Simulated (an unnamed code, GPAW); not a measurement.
**Energy-loss spectra of NaCaF3 (model structure) at finite momentum**

What would EELS show for NaCaF3 (model structure) at finite q? The structure is a model built here, which may or may not match a known phase. It was built so: All K replaced by Na in the Pm-3m structure of KCaF3. The cell is first relaxed with the unnamed code.

Method: DFT, PBE, plane-wave PAW (GPAW data sets), scalar-relativistic, RPA, finite momentum transfer, in GPAW 26.7.0.

### Step 1. Set-up

It takes space group Pm-3m (No. 221, cubic). The conventional cell has a = 4.210 Å, b = 4.210 Å, c = 4.210 Å, α = 90.00°, β = 90.00°, γ = 90.00°. Ca has 6 F at 2.11 Å nearest. Nearest to Na lie 12 F at 2.98 Å. Nearest to F lie 2 Ca at 2.11 Å. All K replaced by Na in the Pm-3m structure of KCaF3. Farther neighbours and most contacts between anions are not listed.

### Step 2. Relaxation

The structure was built or cut out here, so it is relaxed before any spectrum is computed.

This step: DFT, PBE, plane-wave PAW, default files, scalar-relativistic, relaxation (unnamed code).

Contents of input.yaml:

```yaml
crystal:
  lattice:
    - [4.21037786, 0.0, 0.0]
    - [0.0, 4.21037786, 0.0]
    - [0.0, 0.0, 4.21037786]
  atoms:
    - { symbol: Ca, position: [0.0, 0.0, 0.0] }
    - { symbol: Na, position: [0.5, 0.5, 0.5] }
    - { symbol: F, position: [0.5, 0.0, 0.0] }
    - { symbol: F, position: [0.0, 0.0, 0.5] }
    - { symbol: F, position: [0.0, 0.5, 0.0] }
kpoints:
  mp_grid: { grid: [5, 5, 5] }
scf:
  occupations: { method: fermi_dirac, width: 0.05 }
hamiltonian:
  xc: pbe
output:
  forces: true
  stress: true
relax:
  f_tol: 0.02
  max_steps: 50
  cell: {}
```

Command:

```sh
$ dft run input.yaml --threads 1 --pin off --max-ram 4096MiB --backend cpu --events-out ev --progress --plain --runs-dir out
```

Numbers of over 12 decimals in the logs are rounded to 6 here.

Log:

```text
Engine: dft, x86_64-unknown-linux-gnu
Pseudopotentials: kind: paw
Pseudopotential: Ca, paw, valence charge 10, recommended cutoff 420 eV (normal), Ca.paw
Pseudopotential: Na, paw, valence charge 9, recommended cutoff 420 eV (normal), Na.paw
Pseudopotential: F, paw, valence charge 7, recommended cutoff 420 eV (normal), F.paw
Functional definition: PBE
  parameter kappa = 0.804
[...]
F+E_penalty+E_count = -5736.34468169 eV   max|allowed force component| = 7.342e-29 eV/Å   (the final SCF, on the basis selected at the relaxed cell)
  cell:  # Å, volume = 86.9349 Å³
    - [4.429942, 0, 0]
    - [0, 4.429942, 0]
    - [0, 0, 4.429942]
  atoms:
    - { symbol: Ca, position: [0, 0, 0] }
    - { symbol: Na, position: [0.500000, 0.500000, 0.500000] }
    - { symbol: F, position: [0.500000, 0, 0] }
    - { symbol: F, position: [0, 0, 0.500000] }
    - { symbol: F, position: [0, 0.500000, 0] }
[key lines of the parts left out:]
SCF converged after 7 iterations
Free energy (F): -5736.344682 eV
Fermi energy:    2.860289 eV
P = ⅓ Tr σ = 0.0345 GPa (0.345 kbar)
```

Elapsed: 14 s, on 1 thread of Intel Xeon Platinum 8259CL at 2.50GHz (Skylake/Cascade Lake), shared host; peak memory 0.39 GiB.

Step by step:

```csv
step,energy less that of the first step (eV),largest force component (eV/Å),pressure (GPa),volume (Å³)
1,0.0000,0.0000,10.46,74.64
2,-0.2676,0.0000,2.00,82.40
3,-0.2762,0.0000,0.19,84.47
4,-0.2758,0.0000,0.00,84.70
5*,-0.3412,0.0000,1.37,84.70
6,-0.3451,0.0000,0.33,86.36
7,-0.3437,0.0000,-0.01,86.93
8*,-0.3507,0.0000,0.03,86.93
```

Relaxation steps marked * repeat the geometry before them on a plane-wave basis chosen anew for their cell, so energy and pressure can jump there.

Forces are held to the 48 operations that the run works with; a distortion that breaks them can't arise in this run.

```csv
"conventional cell, symmetrised",before,after,change
a (Å),4.210,4.430,+5.2 %
b (Å),4.210,4.430,+5.2 %
c (Å),4.210,4.430,+5.2 %
volume (Å³/atom),14.93,17.39,+16.5 %
```

The relaxed structure:

```
Ca Na F
1.0
     4.42994    0.00000    0.00000
     0.00000    4.42994    0.00000
     0.00000    0.00000    4.42994
Ca Na F
1 1 3
Direct
  0.00000 0.00000 0.00000
  0.50000 0.50000 0.50000
  0.50000 0.00000 0.00000
  0.00000 0.00000 0.50000
  0.00000 0.50000 0.00000
```

The relaxation ends with a pressure of 0.03 GPa.

### Step 3. Ground state

First the ground state: is it a metal or has it a gap?

This step: DFT, PBE, plane-wave PAW (GPAW data sets), scalar-relativistic, ground state (GPAW 26.7.0).

Contents of gs.py:

```python
from ase import Atoms
from ase.dft.bandgap import bandgap
from gpaw import GPAW, PW, FermiDirac

atoms = Atoms(['Ca', 'Na', 'F', 'F', 'F'],
              cell=[[4.429941717200, 0.000000000000, 0.000000000000],
                    [0.000000000000, 4.429941717200, 0.000000000000],
                    [0.000000000000, 0.000000000000, 4.429941717200]],
              scaled_positions=[[1.000000000000, 1.000000000000, 0.000000000000],
                                [0.500000000000, 0.500000000000, 0.500000000000],
                                [0.500000000000, 0.000000000000, 0.000000000000],
                                [0.000000000000, 1.000000000000, 0.500000000000],
                                [1.000000000000, 0.500000000000, 1.000000000000]],
              pbc=[True, True, True])
atoms.calc = GPAW(mode=PW(400), xc='PBE', kpts={'size': (5, 5, 5), 'gamma': True},
                  occupations=FermiDirac(0.05), maxiter=150, txt='gs.txt')
print('energy (eV)', atoms.get_potential_energy())
print('Fermi level (eV)', atoms.calc.get_fermi_level())
print('valence electrons', atoms.calc.get_number_of_electrons())
print('gap (eV)', bandgap(atoms.calc, output=None)[0])
print('direct gap (eV)', bandgap(atoms.calc, direct=True, output=None)[0])
atoms.calc.write('gs.gpw')
```

Command:

```sh
$ OMP_NUM_THREADS=1 python gs.py
```

Log:

```text
__  _  _
 | _ |_)|_||  |
 |__||  | ||/\| - 26.7.0

Versions:
  Python: 3.12.14
  ASE:    3.29.0
  Numpy:  2.5.5
  Scipy:  1.18.1
  Libxc:  7.0.0

Input parameters:
  mode=PW(ecut=400.0),
  kpts=MonkhorstPack(size=(5, 5, 5), gamma=True),
  maxiter=150,
  occupations=Occupations(name='fermi-dirac', width=0.05, fixmagmom=False),
  xc=XC(name='PBE')

Diagonalizing LCAO Hamiltonian
Converting LCAO to pw mode
[...]
|         22 |        11.093 |     0.000 |
|         23 |        11.093 |     0.000 |

Gap: 4.937 eV
Transition (v -> c):
  (s=0, k=9, n=18, [0.40, 0.40, 0.40]) -> (s=0, k=0, n=19, [0.00, 0.00, 0.00])
Direct/indirect transitions are different
Direct gap: 5.104 eV
Transition at: (s=0, k=0, n=18, [0.00, 0.00, 0.00])

--- standard output ---
energy (eV) -21.642191
Fermi level (eV) -0.538569
valence electrons 38.0
gap (eV) 4.937091
direct gap (eV) 5.104348
[key lines of the parts left out:]
Converged in 9 steps
Free energy:     -21.642191
dipole moment: (-41.232970, -41.232970, -41.232970)  # |e|*Ang
```

Numbers from this step:

```
energy                 : -21.64 eV
Fermi energy           : -0.5386 eV
gap on the k-mesh      : 4.937 eV
direct gap on the mesh : 5.104 eV
electrons              : 38
```

There is a gap, 4.94 eV on this mesh (points off the mesh can give less).

### Step 4. Bands for the response

At the fixed density, many empty bands are solved on the mesh of the response, since the spectrum sums over them.

This step: DFT, PBE, plane-wave PAW (GPAW data sets), scalar-relativistic, bands at fixed density (GPAW 26.7.0).

Contents of nscf.py:

```python
from ase.dft.bandgap import bandgap
from gpaw import GPAW, FermiDirac

calc = GPAW('gs.gpw').fixed_density(kpts={'size': (6, 6, 6), 'gamma': True}, nbands=55, convergence={'bands': 49},
                                    occupations=FermiDirac(0.001), txt='nscf.txt')
print('gap (eV)', bandgap(calc, output=None)[0])
print('direct gap (eV)', bandgap(calc, direct=True, output=None)[0])
print('top band over the Fermi level (eV)', min(calc.get_eigenvalues(kpt=k)[48] for k in range(len(calc.get_ibz_k_points()))) - calc.get_fermi_level())
calc.write('full.gpw', mode='all')
```

Command:

```sh
$ OMP_NUM_THREADS=1 python nscf.py
```

Log:

```text
Diagonalizing LCAO Hamiltonian
Converting LCAO to pw mode
convergence criteria:
- Maximum integral of absolute [eigenst]ate change: 4e-08 eV^2 / valence electron
maximum number of iterations: 150

SCF iterations
|iter     |      energy | eigst |  dens |
|iter:   1||             | +3.22 |       |
|iter:   2||             | +1.91 |       |
|iter:   3||             | +0.76 |       |
[...]
|iter:  10||             | -6.28 |       |
|iter:  11||             | -7.07 |       |
|iter:  12||             | -7.42c|       |
SCF steps: 12
  __  _  _
 | _ |_)|_||  |
 |__||  | ||/\| - 26.7.0

Versions:
  Python: 3.12.14
  ASE:    3.29.0
  Numpy:  2.5.5
  Scipy:  1.18.1
  Libxc:  7.0.0

Input parameters:
  mode=PW(ecut=400.0),
  convergence={'bands': 49},
  gpts=array([21, 21, 21]),
  kpts=MonkhorstPack(size=(6, 6, 6), gamma=True),
  maxiter=150,
  nbands=55,
  occupations=Occupations(name='fermi-dirac', width=0.001, fixmagmom=False),
  parallel={},
  xc=XC(name='PBE')

--- standard output ---
gap (eV) 4.890094
direct gap (eV) 5.104348
top band over the Fermi level (eV) 26.766901
```

Numbers from this step:

| Property | Result |
| --- | --- |
| gap on the k-mesh | 4.890 eV |

### Step 5. Loss at finite momentum

At finite momentum transfer the loss function −Im 1/ε shows plasmons and single-particle transitions.

This step: DFT, PBE, plane-wave PAW (GPAW data sets), scalar-relativistic, RPA, finite momentum transfer (GPAW 26.7.0).

Contents of eels.py:

```python
import numpy as np
from gpaw.response.df import DielectricFunction

df = DielectricFunction('full.gpw', frequencies={'type': 'nonlinear', 'domega0': 0.03, 'omega2': 8},
                        ecut=50,
                        eta=0.1,
                        nbands=49,
                        txt='df.txt')
for i, q_c in enumerate([[0.0000000000, 0.1666666667, 0.0000000000], [0.0000000000, 0.3333333333, 0.0000000000], [0.0000000000, 0.5000000000, 0.0000000000]]):
    df.get_eels_spectrum(xc='RPA', q_c=np.array(q_c), filename=f'eels_{i}.csv')
```

Command:

```sh
$ OMP_NUM_THREADS=1 python eels.py
```

Log:

```text
Using integrator: PointIntegrator
NonLinearFrequencyDescriptor(from 0.000 to 65.392 eV, 498 points)
Nonperiodic BCs:  [False False False]
Using integrator: PointIntegrator
NonLinearFrequencyDescriptor(from 0.000 to 65.392 eV, 498 points)
Nonperiodic BCs:  [False False False]

Calculating chi0 body with:
    Ground state adapter containing:
    Number of spins: 1
    Number of kpoints: 216
    Number of irreducible kpoints: 20
    Number of completely occupied states: 19
    Number of partially occupied states: 19

    Linear response parametrization:
    q_c: [0.0, 0.1666666667, 0.0]
    Number of frequency points: 498
    Planewave cutoff: 50.0
    Number of bands: 49
    Number of planewaves: 77
    Broadening (eta): 0.1

Integrating chi0 body.

Symmetries of q_c:
    Direct symmetries (Uq -> q): 8
    Indirect symmetries (TUq -> q): 0
In total 8 allowed symmetries.

60 groups of equivalent kpoints. 72.222222% reduction.

Integral kind: spectral function
```

Numbers from this step:

```
centre of weight of the strongest loss peak in the window : 14.26 eV
```

The loss function −Im 1/ε(q,E) has structure finer than the step of the table below, so its rows give means over 1 eV, whole bins alone (the curve runs from 0 to 26.6 eV). Peaks (eV: height): q = 0.24 Å⁻¹ 11.0: 0.483, 13.9: 0.887, 17.1: 0.588, 18.2: 0.575, 22.4: 0.463, 24.8: 0.526; q = 0.47 Å⁻¹ 10.7: 0.453, 14.0: 0.844, 18.0: 0.506, 24.8: 0.458; q = 0.71 Å⁻¹ 10.7: 0.431, 14.0: 0.670, 18.2: 0.463, 22.2: 0.413.

The momentum lies along (0.00, 1.00, 0.00); shown as far as the bands summed reach, 27 eV; sum at mesh points, not converged in k. Table of loss function −Im 1/ε(q,E) by energy loss; means over each step:

```csv
energy loss (eV),q = 0.24 Å⁻¹,q = 0.47 Å⁻¹,q = 0.71 Å⁻¹
1,4.4e-4,4.0e-4,3.4e-4
2,9.5e-4,8.5e-4,7.3e-4
3,0.00164,0.00145,0.00123
4,0.00293,0.00248,0.00202
5,0.0147,0.00678,0.00437
6,0.0754,0.0617,0.0369
7,0.120,0.114,0.0991
8,0.107,0.102,0.0992
9,0.103,0.112,0.111
10,0.239,0.267,0.265
11,0.436,0.413,0.383
12,0.450,0.308,0.241
13,0.585,0.472,0.338
14,0.750,0.699,0.556
15,0.504,0.486,0.461
16,0.453,0.427,0.379
17,0.480,0.431,0.387
18,0.471,0.446,0.420
19,0.377,0.350,0.297
20,0.267,0.252,0.230
21,0.328,0.291,0.256
22,0.419,0.400,0.364
23,0.365,0.367,0.362
24,0.385,0.401,0.388
25,0.504,0.441,0.386
26,0.360,0.332,0.301
```

### Step 6. Summary of results

```
centre of weight of the strongest loss peak in the window (loss at finite momentum, q = 0.24 per Å) : 14.3 eV
```

What this shows: At q = 0.24 Å⁻¹ the loss function has distinct maxima near 13.8 eV, 17.1 eV, 18.1 eV and 24.8 eV. Heights and fine structure depend on the k-mesh and the broadening typed. The window ends at 27 eV, and stronger loss can lie above it. Excitons are missing, and the PBE gap shifts the onset of loss.

[Machine, clock and banner lines and Python warnings are left out of the logs.]

[Logs are printed without paths, hosts, clocks, repeated set-up lines and the standing remarks that a program may print on its own settings, such as how far it seeks lower states.]

[Hosts, paths, dates, database ids (printed as entryN), source tags and the programs' standing remarks are cut or masked in the printed files.]
